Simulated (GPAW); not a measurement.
**Cost against accuracy in the optics of RbCl**

Settings are changed, step by step, from a base run on RbCl. The cell comes from an older database entry, whose edges can differ from later determinations, mostly by under a per cent.

Program: GPAW 26.7.0. Level of theory: DFT, PBE, plane-wave PAW (GPAW data sets), scalar-relativistic, RPA, optical limit. Results are calculated unless marked as measured.

The database entry behind the starting cell differs from later determinations by our own check (about 0.5 % short), so it need not match the best structure at ambient conditions.

## 1. Set-up

The structure is cubic, space group Fm-3m (No. 225). Conventional cell: a = 6.548 Å, b = 6.548 Å, c = 6.548 Å, α = 90.00°, β = 90.00°, γ = 90.00°. Nearest to Rb lie 6 Cl at 3.27 Å. Nearest to Cl lie 6 Rb at 3.27 Å. Farther neighbours and most contacts between anions are not listed.

Coordinates:

```xyz
2
Lattice="0.0000 3.2740 3.2740 3.2740 0.0000 3.2740 3.2740 3.2740 0.0000" Properties=species:S:1:pos:R:3 pbc="T T T"
Rb    0.0000    0.0000    0.0000
Cl    3.2740    3.2740    3.2740
```

## 2. Bands for the response

The response needs many more empty bands than the density does.

This step: DFT, PBE, plane-wave PAW (GPAW data sets), scalar-relativistic, bands at fixed density (GPAW 26.7.0).

File nscf.py:

```python
from ase.dft.bandgap import bandgap
from gpaw import GPAW, FermiDirac

calc = GPAW('gs.gpw').fixed_density(kpts={'size': (9, 9, 9), 'gamma': True}, nbands=66, convergence={'bands': 60},
                                    occupations=FermiDirac(0.001), txt='nscf.txt')
print('gap (eV)', bandgap(calc, output=None)[0])
print('direct gap (eV)', bandgap(calc, direct=True, output=None)[0])
print('top band over the Fermi level (eV)', min(calc.get_eigenvalues(kpt=k)[59] for k in range(len(calc.get_ibz_k_points()))) - calc.get_fermi_level())
calc.write('full.gpw', mode='all')
```

The run is started by

```
$ OMP_NUM_THREADS=1 python nscf.py
```

Numbers of over 12 decimals in the logs are rounded to 6 here.

What it wrote:

```text
Diagonalizing LCAO Hamiltonian
Converting LCAO to pw mode
convergence criteria:
- Maximum integral of absolute [eigenst]ate change: 4e-08 eV^2 / valence electron
maximum number of iterations: 150

SCF iterations
|iter     |      energy | eigst |  dens |
|iter:   1||             | +4.05 |       |
|iter:   2||             | +2.80 |       |
|iter:   3||             | +1.60 |       |
[...]
|iter:  15||             | -6.98 |       |
|iter:  16||             | -7.31 |       |
|iter:  17||             | -7.60c|       |
SCF steps: 17
  __  _  _
 | _ |_)|_||  |
 |__||  | ||/\| - 26.7.0

Versions:
  Python: 3.12.14
  ASE:    3.29.0
  Numpy:  2.5.5
  Scipy:  1.18.1
  Libxc:  7.0.0

Input parameters:
  mode=PW(ecut=500.0),
  convergence={'bands': 60},
  gpts=array([24, 24, 24]),
  kpts=MonkhorstPack(size=(9, 9, 9), gamma=True),
  maxiter=150,
  nbands=66,
  occupations=Occupations(name='fermi-dirac', width=0.001, fixmagmom=False),
  parallel={},
  xc=XC(name='PBE')

--- standard output ---
gap (eV) 5.050317
direct gap (eV) 5.050317
top band over the Fermi level (eV) 37.926068
```

Run time: 1.9 min. Hardware: 1 thread of Arm Neoverse V1, shared host; peak memory 0.22 GiB.

Numbers from this step:

```
gap on the k-mesh      : 5.050 eV
direct gap on the mesh : 5.050 eV
```

## 3. Dielectric function, RPA

Transitions between filled and empty bands, summed over the zone, give the optical response, so mesh, band count and broadening shape it.

The induced potential is part of this response.

This step: DFT, PBE, plane-wave PAW (GPAW data sets), scalar-relativistic, RPA, optical limit (GPAW 26.7.0).

File df.py:

```python
from gpaw.response.df import DielectricFunction

df = DielectricFunction('full.gpw', frequencies={'type': 'nonlinear', 'domega0': 0.03, 'omega2': 8},
                        ecut=50,
                        eta=0.15,
                        nbands=60,
                        txt='df.txt')
for direction in ['x']:
    df.get_dielectric_function(xc='RPA', direction=direction, filename=f'df_{direction}.csv')
```

The run is started by

```
$ OMP_NUM_THREADS=1 python df.py
```

What it wrote:

```text
Using integrator: PointIntegrator
NonLinearFrequencyDescriptor(from 0.000 to 70.925 eV, 507 points)
Nonperiodic BCs:  [False False False]
Using integrator: PointIntegrator
NonLinearFrequencyDescriptor(from 0.000 to 70.925 eV, 507 points)
Nonperiodic BCs:  [False False False]

Calculating chi0 body with:
    Ground state adapter containing:
    Number of spins: 1
    Number of kpoints: 729
    Number of irreducible kpoints: 35
    Number of completely occupied states: 8
    Number of partially occupied states: 8

    Linear response parametrization:
    q_c: [0.0, 0.0, 0.0]
[...]
Calculating chi0 optical extensions with:
    Ground state adapter containing:
    Number of spins: 1
    Number of kpoints: 729
    Number of irreducible kpoints: 35
    Number of completely occupied states: 8
    Number of partially occupied states: 8

    Linear response parametrization:
    Number of frequency points: 507
    Planewave cutoff: 50.0
    Number of bands: 60
    Number of planewaves: 59
    Broadening (eta): 0.15
Integrating chi0 head and wings.

Symmetries of q_c:
    Direct symmetries (Uq -> q): 48
    Indirect symmetries (TUq -> q): 0
In total 48 allowed symmetries.

35 groups of equivalent kpoints. 95.198903% reduction.

Integral kind: spectral function wings
```

It took 14 s on 1 thread; peak memory 0.29 GiB.

This step gave:

- electronic dielectric constant ε∞, mean over x, y and z (by symmetry where fewer were run): 2.198
- main peak of Im epsilon, first axis: 10.71 eV

Values under the direct gap are tails of Lorentzian lines. Table of Im ε, E ∥ x by photon energy; read off at these points:

photon energy (eV), Im ε, E ∥ x and a bar:
```
     0.00       0.00 
     0.50       0.00 
     1.00       0.00 
     1.50       0.01 
     2.00       0.01 
     2.50       0.01 
     3.00       0.02 
     3.50       0.02 
     4.00       0.03 
     4.50       0.05 #
     5.00       0.13 ##
     5.50       0.44 #####
     6.00       0.70 #########
     6.50       0.80 ##########
     7.00       1.30 ################
     7.50       1.61 ####################
     7.91       2.22 ############################
     8.00       2.18 ###########################
     8.50       1.56 ###################
     9.00       0.82 ##########
     9.50       1.20 ###############
    10.00       2.14 ###########################
    10.10       2.28 ############################
    10.50       2.10 ##########################
    10.74       2.41 ##############################
    11.00       1.98 #########################
    11.50       1.35 #################
    12.00       0.88 ###########
    12.50       0.73 #########
    13.00       0.68 #########
    13.50       0.65 ########
```

## 4. Scissors of 0.4 eV

The gap is opened by hand; the transitions move up and the static response falls.

df.py: that of step 3 with these lines changed.

```diff
@@ -6,2 +6,3 @@
                         nbands=60,
+                        eshift=0.4,
                         txt='df.txt')
```

The run is started by

```
$ OMP_NUM_THREADS=1 python df.py
```

What it wrote:

```text
Using integrator: PointIntegrator
NonLinearFrequencyDescriptor(from 0.000 to 70.925 eV, 507 points)
Nonperiodic BCs:  [False False False]
Using integrator: PointIntegrator
NonLinearFrequencyDescriptor(from 0.000 to 70.925 eV, 507 points)
Nonperiodic BCs:  [False False False]

Calculating chi0 body with:
    Ground state adapter containing:
    Number of spins: 1
    Number of kpoints: 729
    Number of irreducible kpoints: 35
    Number of completely occupied states: 8
    Number of partially occupied states: 8

    Linear response parametrization:
    q_c: [0.0, 0.0, 0.0]
[...]
Calculating chi0 optical extensions with:
    Ground state adapter containing:
    Number of spins: 1
    Number of kpoints: 729
    Number of irreducible kpoints: 35
    Number of completely occupied states: 8
    Number of partially occupied states: 8

    Linear response parametrization:
    Number of frequency points: 507
    Planewave cutoff: 50.0
    Number of bands: 60
    Number of planewaves: 59
    Broadening (eta): 0.15
Integrating chi0 head and wings.

Symmetries of q_c:
    Direct symmetries (Uq -> q): 48
    Indirect symmetries (TUq -> q): 0
In total 48 allowed symmetries.

35 groups of equivalent kpoints. 95.198903% reduction.

Integral kind: spectral function wings
```

It took 14 s on 1 thread; peak memory 0.29 GiB.

Numbers from this step:

```
electronic dielectric constant ε∞, mean over x, y and z (by symmetry where fewer were run) : 2.159
main peak of Im epsilon, first axis                                                        : 11.11 eV
```

The runs together. Im ε against photon energy; read off at these points:

```csv
photon energy (eV),base run,scissors of 0.4 eV
0.000,0,0
0.250,9.0e-4,7.9e-4
0.500,0.00182,0.00158
0.750,0.00276,0.00239
1.000,0.00373,0.00323
1.250,0.00475,0.00411
1.500,0.00584,0.00503
1.750,0.00701,0.00601
2.000,0.00829,0.00708
2.250,0.00970,0.00824
2.500,0.0113,0.00952
2.750,0.0131,0.0110
3.000,0.0152,0.0126
3.250,0.0177,0.0145
3.500,0.0208,0.0167
3.750,0.0246,0.0194
4.000,0.0297,0.0227
4.250,0.0369,0.0270
4.500,0.0483,0.0328
4.750,0.0705,0.0412
5.000,0.135,0.0555
5.250,0.266,0.0887
5.500,0.441,0.170
5.750,0.425,0.401
6.000,0.700,0.380
6.250,0.697,0.517
6.500,0.803,0.756
6.750,1.14,0.681
7.000,1.30,1.03
7.250,1.28,1.16
7.500,1.61,1.26
7.750,1.82,1.41
7.907,2.22,1.62
8.000,2.18,1.67
8.250,1.92,2.10
8.330,1.81,2.22
8.500,1.56,2.09
8.750,1.03,1.78
9.000,0.822,1.34
9.250,0.927,0.920
9.500,1.20,0.832
9.750,1.68,1.00
10.000,2.14,1.33
10.096,2.28,1.53
10.250,2.13,1.91
10.500,2.10,2.27
10.750,2.39,2.00
11.000,1.98,2.30
11.103,2.00,2.42
11.250,2.03,2.23
11.500,1.35,2.01
11.750,1.05,1.80
12.000,0.885,1.17
12.250,0.764,0.992
12.500,0.731,0.812
12.750,0.703,0.744
13.000,0.683,0.738
13.250,0.658,0.701
13.500,0.648,0.668
13.750,0.750,0.649
```

ε∞ goes from 2.20 to 2.16 and the main peak goes from 10.7 to 11.1 eV, at about the same cost with the bands' step included (this step alone took 14 s, against 14 s).

The most distinct maxima of the Im ε (base run) lie at 7.91, 10.10 and 10.74 eV, the highest at 10.7 eV. 

## 5. Scissors of 0.8 eV

A scissors shift moves all empty bands up rigidly, as a cheap stand-in for the quasiparticle correction.

df.py: that of step 4 with these lines changed.

```diff
@@ -6,3 +6,3 @@
                         nbands=60,
-                        eshift=0.4,
+                        eshift=0.8,
                         txt='df.txt')
```

The run is started by

```
$ OMP_NUM_THREADS=1 python df.py
```

What it wrote:

```text
Using integrator: PointIntegrator
NonLinearFrequencyDescriptor(from 0.000 to 70.925 eV, 507 points)
Nonperiodic BCs:  [False False False]
Using integrator: PointIntegrator
NonLinearFrequencyDescriptor(from 0.000 to 70.925 eV, 507 points)
Nonperiodic BCs:  [False False False]

Calculating chi0 body with:
    Ground state adapter containing:
    Number of spins: 1
    Number of kpoints: 729
    Number of irreducible kpoints: 35
    Number of completely occupied states: 8
    Number of partially occupied states: 8

    Linear response parametrization:
    q_c: [0.0, 0.0, 0.0]
[...]
Calculating chi0 optical extensions with:
    Ground state adapter containing:
    Number of spins: 1
    Number of kpoints: 729
    Number of irreducible kpoints: 35
    Number of completely occupied states: 8
    Number of partially occupied states: 8

    Linear response parametrization:
    Number of frequency points: 507
    Planewave cutoff: 50.0
    Number of bands: 60
    Number of planewaves: 59
    Broadening (eta): 0.15
Integrating chi0 head and wings.

Symmetries of q_c:
    Direct symmetries (Uq -> q): 48
    Indirect symmetries (TUq -> q): 0
In total 48 allowed symmetries.

35 groups of equivalent kpoints. 95.198903% reduction.

Integral kind: spectral function wings
```

Wall time 14 s (1 thread); peak memory 0.29 GiB.

Read-outs, printed or worked out from the files:

* electronic dielectric constant ε∞, mean over x, y and z (by symmetry where fewer were run): 2.123
* main peak of Im epsilon, first axis: 11.51 eV

The runs together. Im ε against photon energy; read off at these points:

```csv
photon energy (eV),base run,scissors of 0.8 eV
0.000,0,0
0.250,9.0e-4,6.9e-4
0.500,0.00182,0.00138
0.750,0.00276,0.00209
1.000,0.00373,0.00282
1.250,0.00475,0.00358
1.500,0.00584,0.00437
1.750,0.00701,0.00521
2.000,0.00829,0.00611
2.250,0.00970,0.00708
2.500,0.0113,0.00815
2.750,0.0131,0.00932
3.000,0.0152,0.0106
3.250,0.0177,0.0121
3.500,0.0208,0.0138
3.750,0.0246,0.0158
4.000,0.0297,0.0182
4.250,0.0369,0.0211
4.500,0.0483,0.0247
4.750,0.0705,0.0295
5.000,0.135,0.0361
5.250,0.266,0.0463
5.500,0.441,0.0652
5.750,0.425,0.118
6.000,0.700,0.221
6.250,0.697,0.467
6.500,0.803,0.390
6.750,1.14,0.634
7.000,1.30,0.711
7.250,1.28,0.732
7.500,1.61,1.14
7.750,1.82,1.27
7.907,2.22,1.25
8.000,2.18,1.24
8.250,1.92,1.56
8.500,1.56,1.74
8.704,1.10,2.22
8.750,1.03,2.22
9.000,0.822,2.00
9.250,0.927,1.65
9.500,1.20,1.12
9.750,1.68,0.846
10.000,2.14,0.898
10.096,2.28,0.955
10.250,2.13,1.14
10.500,2.10,1.56
10.750,2.39,2.06
11.000,1.98,2.21
11.250,2.03,2.03
11.500,1.35,2.42
11.750,1.05,2.04
12.000,0.885,2.07
12.250,0.764,1.49
12.500,0.731,1.09
12.750,0.703,0.931
13.000,0.683,0.779
13.250,0.658,0.729
13.500,0.648,0.720
13.750,0.750,0.691
```

ε∞ goes from 2.20 to 2.12 and the main peak goes from 10.7 to 11.5 eV, at about the same cost with the bands' step included (this step alone took 14 s, against 14 s).

The most distinct maxima of the Im ε (base run) lie at 7.91, 10.10 and 10.74 eV, the highest at 10.7 eV. 

## 6. Scissors of 1.2 eV

df.py: that of step 5 with these lines changed.

```diff
@@ -6,3 +6,3 @@
                         nbands=60,
-                        eshift=0.8,
+                        eshift=1.2,
                         txt='df.txt')
```

The run is started by

```
$ OMP_NUM_THREADS=1 python df.py
```

What it wrote:

```text
Using integrator: PointIntegrator
NonLinearFrequencyDescriptor(from 0.000 to 70.925 eV, 507 points)
Nonperiodic BCs:  [False False False]
Using integrator: PointIntegrator
NonLinearFrequencyDescriptor(from 0.000 to 70.925 eV, 507 points)
Nonperiodic BCs:  [False False False]

Calculating chi0 body with:
    Ground state adapter containing:
    Number of spins: 1
    Number of kpoints: 729
    Number of irreducible kpoints: 35
    Number of completely occupied states: 8
    Number of partially occupied states: 8

    Linear response parametrization:
    q_c: [0.0, 0.0, 0.0]
[...]
Calculating chi0 optical extensions with:
    Ground state adapter containing:
    Number of spins: 1
    Number of kpoints: 729
    Number of irreducible kpoints: 35
    Number of completely occupied states: 8
    Number of partially occupied states: 8

    Linear response parametrization:
    Number of frequency points: 507
    Planewave cutoff: 50.0
    Number of bands: 60
    Number of planewaves: 59
    Broadening (eta): 0.15
Integrating chi0 head and wings.

Symmetries of q_c:
    Direct symmetries (Uq -> q): 48
    Indirect symmetries (TUq -> q): 0
In total 48 allowed symmetries.

35 groups of equivalent kpoints. 95.198903% reduction.

Integral kind: spectral function wings
```

Elapsed: 14 s, on 1 thread; peak memory 0.29 GiB.

Read-outs, printed or worked out from the files:

```
electronic dielectric constant ε∞, mean over x, y and z (by symmetry where fewer were run) : 2.089
main peak of Im epsilon, first axis                                                        : 11.91 eV
```

The runs together. The Im ε by photon energy; read off at these points:

```csv
photon energy (eV),base run,scissors of 1.2 eV
0.000,0,0
0.250,9.0e-4,6.1e-4
0.500,0.00182,0.00122
0.750,0.00276,0.00184
1.000,0.00373,0.00248
1.250,0.00475,0.00315
1.500,0.00584,0.00384
1.750,0.00701,0.00456
2.000,0.00829,0.00533
2.250,0.00970,0.00616
2.500,0.0113,0.00705
2.750,0.0131,0.00803
3.000,0.0152,0.00910
3.250,0.0177,0.0103
3.500,0.0208,0.0116
3.750,0.0246,0.0132
4.000,0.0297,0.0150
4.250,0.0369,0.0171
4.500,0.0483,0.0196
4.750,0.0705,0.0228
5.000,0.135,0.0268
5.250,0.266,0.0322
5.500,0.441,0.0399
5.750,0.425,0.0526
6.000,0.700,0.0796
6.250,0.697,0.154
6.500,0.803,0.331
6.750,1.14,0.407
7.000,1.30,0.471
7.250,1.28,0.749
7.500,1.61,0.690
7.750,1.82,0.919
7.907,2.22,1.15
8.000,2.18,1.14
8.250,1.92,1.29
8.500,1.56,1.34
8.750,1.03,1.65
9.000,0.822,1.97
9.153,0.864,2.23
9.250,0.927,2.14
9.500,1.20,1.86
9.750,1.68,1.46
10.000,2.14,0.976
10.096,2.28,0.883
10.250,2.13,0.823
10.500,2.10,0.957
10.750,2.39,1.27
11.000,1.98,1.81
11.250,2.03,2.22
11.500,1.35,2.06
11.750,1.05,2.21
11.944,0.928,2.42
12.000,0.885,2.33
12.250,0.764,1.99
12.500,0.731,1.95
12.750,0.703,1.25
13.000,0.683,1.03
13.250,0.658,0.855
13.500,0.648,0.760
13.750,0.750,0.739
```

ε∞ goes from 2.20 to 2.09 and the main peak goes from 10.7 to 11.9 eV, at about the same cost with the bands' step included (this step alone took 14 s, against 14 s).

(Continued in part 2 of 2.)

[Machine, clock and banner lines and Python warnings are left out of the logs.]

[Logs are printed without paths, hosts, clocks, repeated set-up lines and the standing remarks that a program may print on its own settings, such as how far it seeks lower states.]

[Hosts, paths, dates, database ids (printed as entryN), source tags and the programs' standing remarks are cut or masked in the printed files.]
